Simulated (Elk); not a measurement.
# Mg2Ge: convergence and level of theory in optics

How far do the settings move the optical read-outs of Mg2Ge? The cell comes from an older database entry, whose edges can differ from later determinations, mostly by under a per cent.

Program: Elk 11.2.3 (patched build). Level of theory: DFT, PBEsol, all-electron APW+lo, Dirac cores, scalar-relativistic bands, independent-particle optical response without local fields. Results are calculated unless marked as measured.

Most raw output is cut from this account.

The database entry behind the starting cell differs from later determinations by our own check (0.1 to 0.3 % short, probably kX units), so it need not match the best structure at ambient conditions.

### Step 1. Set-up

It takes space group Fm-3m (No. 225, cubic). Conventional cell: a = 6.378 Å, b = 6.378 Å, c = 6.378 Å, α = 90.00°, β = 90.00°, γ = 90.00°. Ge has 8 Mg at 2.76 Å nearest. Nearest to Mg lie 4 Ge at 2.76 Å. Farther neighbours are not listed.

### Step 2. Ground state

First the ground state: is it a metal or has it a gap?

This step: DFT, PBEsol, all-electron APW+lo, Dirac cores, scalar-relativistic bands, ground state (Elk 11.2.3 (patched build)).

elk.in reads:

```
tasks
  0
  120

xctype
  22

nempty
  14

lorbcnd
  .true.

rgkmax
  7.0

swidth
  0.0018375

maxscl
  100

epsengy
  1e-05

sppath
  './'

avec
  0.0000000000 6.0263366114 6.0263366114
  6.0263366114 0.0000000000 6.0263366114
  6.0263366114 6.0263366114 0.0000000000

atoms
  2
  'Ge.in'
  1
  0.0000000000 0.0000000000 0.0000000000   0.000 0.000 0.000
  'Mg.in'
  2
  0.7500000000 0.7500000000 0.7500000000   0.000 0.000 0.000
  0.2500000000 0.2500000000 0.2500000000   0.000 0.000 0.000

ngridk
  6 6 6

vkloff
  0.2500 0.5000 0.6250
```

Launch:

```console
OMP_NUM_THREADS=2 elk
```

Run time: 2.1 min. Hardware: 2 threads of Arm Neoverse V1, shared host; peak memory 0.21 GiB.

Read-outs, printed or worked out from the files:

* total energy: -2497 Ha
* Fermi energy: 4.321 eV
* DOS at the Fermi level: 0.01758 states/eV/cell
* gap on the k-mesh: 0.3640 eV
* direct gap on the mesh: 1.764 eV

There is a gap, 0.36 eV on this mesh (points off the mesh can give less), so no carriers' term is needed.

### Step 3. Independent particles

With the density converged, the vertical transitions are summed over the zone.

This step: DFT, PBEsol, all-electron APW+lo, Dirac cores, scalar-relativistic bands, independent-particle optical response without local fields (Elk 11.2.3 (patched build)).

Edit elk.in of step 2 so:

```diff
@@ -1,4 +1,6 @@
 tasks
-  0
-  120
+  121
+
+optcomp
+  1 1
 
@@ -17,9 +19,7 @@
 swidth
-  0.0018375
+  0.0055124
 
-maxscl
-  100
-
-epsengy
-  1e-05
+wplot
+  400 100 0
+  0.0 0.73499
```

Launch:

```console
OMP_NUM_THREADS=2 elk
```

It took 1.6 s on 2 threads; peak memory 0.04 GiB; 3.3 s of CPU time.

Read-outs, printed or worked out from the files:

| Item | Value |
| --- | --- |
| electronic dielectric constant ε∞, mean over x, y and z (by symmetry where fewer were run) | 14.3 |
| centre of weight of the strongest loss peak in the window | 12.60 eV |

The Im ε, E ∥ x has structure finer than the step of the table below, so its rows give means over 1 eV, whole bins alone (the curve runs from 0 to 20.0 eV). Peaks (eV: height): 2.9: 38.7.

Sum at mesh points, not converged in k; values under the direct gap are tails of Lorentzian lines. The Im ε, E ∥ x by photon energy; means over each step:

photon energy (eV), Im ε, E ∥ x and a bar:
```
        1        0.7 #
        2        8.3 ########
        3       32.3 ##############################
        4       13.3 ############
        5        4.3 ####
        6        2.5 ##
        7        1.5 #
        8        0.8 #
        9        0.4 
       10        0.3 
       11        0.2 
       12        0.2 
       13        0.2 
       14        0.2 
       15        0.1 
       16        0.1 
       17        0.1 
       18        0.1 
       19        0.1
```

### Step 4. RPA with local fields

The induced potential is part of this response.

This step: DFT, PBEsol, all-electron APW+lo, Dirac cores, scalar-relativistic bands, RPA, optical limit (Elk 11.2.3 (patched build)).

Edit elk.in of step 3 so:

```diff
@@ -1,3 +1,9 @@
 tasks
-  121
+  320
+
+fxctype
+  1
+
+gmaxrf
+  2
```

Launch:

```console
OMP_NUM_THREADS=2 elk
```

Elapsed: 4.7 min, on 2 threads; peak memory 0.13 GiB.

Numbers from this step:

| Property | Result |
| --- | --- |
| electronic dielectric constant ε∞, mean over x, y and z (by symmetry where fewer were run) | 12.13 |
| centre of weight of the strongest loss peak in the window | 12.43 eV |

The runs together. Im ε against photon energy; read off at these points:

```tsv
photon energy (eV)	base run	RPA with local fields
0.00	0	-
0.50	0.274	0.220
1.00	0.610	0.473
1.50	1.53	1.17
2.00	6.46	4.86
2.50	23.8	16.4
2.85	38.7	29.3
2.90	38.1	29.4
3.00	35.2	28.0
3.50	24.3	22.4
4.00	12.4	13.1
4.50	6.69	7.13
5.00	3.89	4.57
5.50	2.86	2.88
6.00	2.52	2.72
6.50	1.80	2.26
7.00	1.39	1.81
7.50	1.06	1.44
8.00	0.780	1.14
8.50	0.528	0.764
9.00	0.371	0.530
9.50	0.272	0.348
10.00	0.270	0.313
10.50	0.246	0.275
11.00	0.255	0.285
11.50	0.236	0.270
12.00	0.187	0.218
12.50	0.158	0.166
13.00	0.162	0.163
13.50	0.154	0.141
14.00	0.178	0.158
14.50	0.144	0.176
15.00	0.126	0.140
15.50	0.129	0.146
16.00	0.114	0.150
16.50	0.0933	0.133
17.00	0.0806	0.129
17.50	0.0715	0.108
18.00	0.0737	0.108
18.50	0.0681	0.101
19.00	0.0639	0.106
19.50	0.0598	0.100
```

ε∞ goes from 14.3 to 12.1 and the centre of weight of the strongest loss peak goes from 12.6 to 12.4 eV, at 3.2 times the base run's time with the bands' step included (this step alone took 4.7 min, against 1.6 s).

### Step 5. Bootstrap kernel with scissors of 0.5 eV

A long-range kernel whose strength is iterated with ε.

This step: DFT, PBEsol, all-electron APW+lo, Dirac cores, scalar-relativistic bands, linear-response TDDFT with the bootstrap kernel, optical limit (Elk 11.2.3 (patched build)).

Edit elk.in of step 4 so:

```diff
@@ -4,3 +4,3 @@
 fxctype
-  1
+  210
 
@@ -31,2 +31,5 @@
 
+scissor
+  0.018375
+
 sppath
```

Launch:

```console
OMP_NUM_THREADS=2 elk
```

The job ended after 4.7 min (2 threads; peak memory 0.13 GiB; 9.1 min of CPU time).

Numbers from this step:

* electronic dielectric constant ε∞, mean over x, y and z (by symmetry where fewer were run): 11.30
* centre of weight of the strongest loss peak in the window: 13.26 eV

The runs together. The Im ε by photon energy; read off at these points:

```tsv
photon energy (eV)	RPA with local fields	bootstrap kernel with scissors of 0.5 eV
0.50	0.220	0.166
1.00	0.473	0.306
1.50	1.17	0.610
2.00	4.86	1.47
2.50	16.4	6.33
2.90	29.4	17.1
3.00	28.0	22.0
3.30	23.9	33.1
3.50	22.4	28.8
4.00	13.1	20.5
4.50	7.13	11.7
5.00	4.57	6.54
5.50	2.88	4.28
6.00	2.72	2.78
6.50	2.26	2.65
7.00	1.81	2.22
7.50	1.44	1.79
8.00	1.14	1.43
8.50	0.764	1.14
9.00	0.530	0.764
9.50	0.348	0.532
10.00	0.313	0.352
10.50	0.275	0.319
11.00	0.285	0.280
11.50	0.270	0.291
12.00	0.218	0.276
12.50	0.166	0.224
13.00	0.163	0.171
13.50	0.141	0.169
14.00	0.158	0.147
14.50	0.176	0.165
15.00	0.140	0.183
15.50	0.146	0.146
16.00	0.150	0.152
16.50	0.133	0.156
17.00	0.129	0.138
17.50	0.108	0.135
18.00	0.108	0.113
18.50	0.101	0.112
19.00	0.106	0.105
19.50	0.100	0.110
```

Against “RPA with local fields”: ε∞ goes from 12.1 to 11.3 and the centre of weight of the strongest loss peak goes from 12.4 to 13.3 eV, at about the same cost with the bands' step included (this step alone took 4.7 min, against 4.7 min). Kernel and scissors change together here, so their effects are mixed.

### Step 6. Scissors of 0.5 eV

A scissors shift moves all empty bands up rigidly, as a cheap stand-in for the quasiparticle correction.

This step: DFT, PBEsol, all-electron APW+lo, Dirac cores, scalar-relativistic bands, independent-particle optical response without local fields (Elk 11.2.3 (patched build)).

Edit elk.in of step 5 so:

```diff
@@ -1,9 +1,3 @@
 tasks
-  320
-
-fxctype
-  210
-
-gmaxrf
-  2
+  121
```

Launch:

```console
OMP_NUM_THREADS=2 elk
```

Run time: 1.6 s. Hardware: 2 threads; peak memory 0.04 GiB.

Numbers from this step:

| Quantity | Value |
| --- | --- |
| electronic dielectric constant ε∞, mean over x, y and z (by symmetry where fewer were run) | 12.45 |
| centre of weight of the strongest loss peak in the window | 13.50 eV |

The runs together. Table of Im ε by photon energy; read off at these points:

```tsv
photon energy (eV)	base run	scissors of 0.5 eV
0.00	0	0
0.50	0.274	0.177
1.00	0.610	0.340
1.50	1.53	0.673
2.00	6.46	1.58
2.50	23.8	6.50
2.85	38.7	15.8
3.00	35.2	23.8
3.35	28.7	38.7
3.50	24.3	35.3
4.00	12.4	24.3
4.50	6.69	12.4
5.00	3.89	6.70
5.50	2.86	3.90
6.00	2.52	2.87
6.50	1.80	2.52
7.00	1.39	1.81
7.50	1.06	1.39
8.00	0.780	1.07
8.50	0.528	0.784
9.00	0.371	0.532
9.50	0.272	0.374
10.00	0.270	0.275
10.50	0.246	0.273
11.00	0.255	0.249
11.50	0.236	0.257
12.00	0.187	0.238
12.50	0.158	0.189
13.00	0.162	0.160
13.50	0.154	0.164
14.00	0.178	0.155
14.50	0.144	0.179
15.00	0.126	0.145
15.50	0.129	0.127
16.00	0.114	0.130
16.50	0.0933	0.115
17.00	0.0806	0.0941
17.50	0.0715	0.0813
18.00	0.0737	0.0722
18.50	0.0681	0.0743
19.00	0.0639	0.0687
19.50	0.0598	0.0644
```

ε∞ goes from 14.3 to 12.4 and the centre of weight of the strongest loss peak goes from 12.6 to 13.5 eV, at about the same cost with the bands' step included (this step alone took 1.6 s, against 1.6 s).

### Step 7. Long-range kernel, α = 2 with scissors of 0.5 eV

The long-range kernel −α/q² adds an attraction of electron and hole with one typed parameter; it suits continuum excitons, not bound series.

This step: DFT, PBEsol, all-electron APW+lo, Dirac cores, scalar-relativistic bands, linear-response TDDFT with the long-range kernel, α = 2, optical limit (Elk 11.2.3 (patched build)).

Edit elk.in of step 6 so:

```diff
@@ -1,3 +1,9 @@
 tasks
-  121
+  320
+
+fxctype
+  200
+
+gmaxrf
+  2
 
@@ -5,2 +11,5 @@
   1 1
+
+fxclrc
+  2 0.0
```

Launch:

```console
OMP_NUM_THREADS=2 elk
```

The job ended after 4.5 min (2 threads; peak memory 0.13 GiB).

This step gave:

```
electronic dielectric constant ε∞, mean over x, y and z (by symmetry where fewer were run) : -16.57
centre of weight of the strongest loss peak in the window                                  : 12.44 eV
```

The kernel is too strong for this crystal: the static ε falls under 1, the response is unstable, and the run has to be discarded or repeated with a weaker kernel.

The runs together. Table of Im ε by photon energy; read off at these points:

```tsv
photon energy (eV)	RPA with local fields	long-range kernel, α = 2 with scissors of 0.5 eV
1.0	0.473	0.584
2.0	4.86	0.703
3.0	28.0	1.12
3.8	16.1	1.43
4.0	13.1	1.31
5.0	4.57	1.03
6.0	2.72	0.820
7.0	1.81	0.797
8.0	1.14	0.606
9.0	0.530	0.368
10.0	0.313	0.199
11.0	0.285	0.181
12.0	0.218	0.191
13.0	0.163	0.125
14.0	0.158	0.115
15.0	0.140	0.147
16.0	0.150	0.127
17.0	0.129	0.116
18.0	0.108	0.0951
19.0	0.106	0.0910
```

Against “RPA with local fields”: ε∞ goes from 12.1 to -16.6 and the centre of weight of the strongest loss peak stays at 12.4 eV, at about the same cost with the bands' step included (this step alone took 4.5 min, against 4.7 min). Kernel and scissors change together here, so their effects are mixed.

### Step 8. Runs side by side

Missteps, static runs and runs along another axis are left out of this table.

Times include the step that made the bands; memory is that of the last step alone.

Times are for 2 threads of Arm Neoverse V1, shared host. The runs compared:

```tsv
no.	run	electronic dielectric constant ε∞, mean over x, y and z (by symmetry where fewer were run)	centre of weight of the strongest loss peak in the window (eV)	time	memory (GiB)
1	independent particles	14.3	12.60	2.1 min	0.04
2	RPA with local fields	12.13	12.43	6.8 min	0.13
3	bootstrap kernel with scissors of 0.5 eV	11.30	13.26	6.8 min	0.13
4	scissors of 0.5 eV	12.45	13.50	2.1 min	0.04
```

### Step 9. Results

- electronic dielectric constant ε∞, mean over x, y and z (by symmetry where fewer were run) (independent particles): 14.3
- centre of weight of the strongest loss peak in the window, first axis: 12.6 eV

What this shows: ε∞ moves most in “bootstrap kernel with scissors of 0.5 eV, local fields included” (-21 %), “RPA with local fields” (-15 %) and “scissors of 0.5 eV” (-13 %). On the mesh the gap is 0.36 eV and the least direct gap 1.76 eV, so on this mesh the band edges lie at different points. Across the runs of step 8 the electronic dielectric constant ε∞, mean over x, y and z (by symmetry where fewer were run) runs from 11.3 (bootstrap kernel with scissors of 0.5 eV) to 14.3 (independent particles), while the wall time spans a factor of 3.2. In the base spectrum excitons and phonon-assisted transitions are missing, and so are local fields; PBEsol gaps are as a rule too small, which pulls the onset down and ε∞ up. Long-range and bootstrap kernels model the attraction of electron and hole only roughly. In the base run the sum runs over mesh points 0.28 Å⁻¹ apart with no interpolation, so peaks are partly noise of the mesh and static values carry its error. The mesh is shifted off Γ, so gaps read from it can miss the band edges.

[Machine, clock and banner lines and Python warnings are left out of the logs.]

[Logs are printed without paths, hosts, clocks, repeated set-up lines and the standing remarks that a program may print on its own settings, such as how far it seeks lower states.]

[Hosts, paths, dates, database ids (printed as entryN), source tags and the programs' standing remarks are cut or masked in the printed files.]
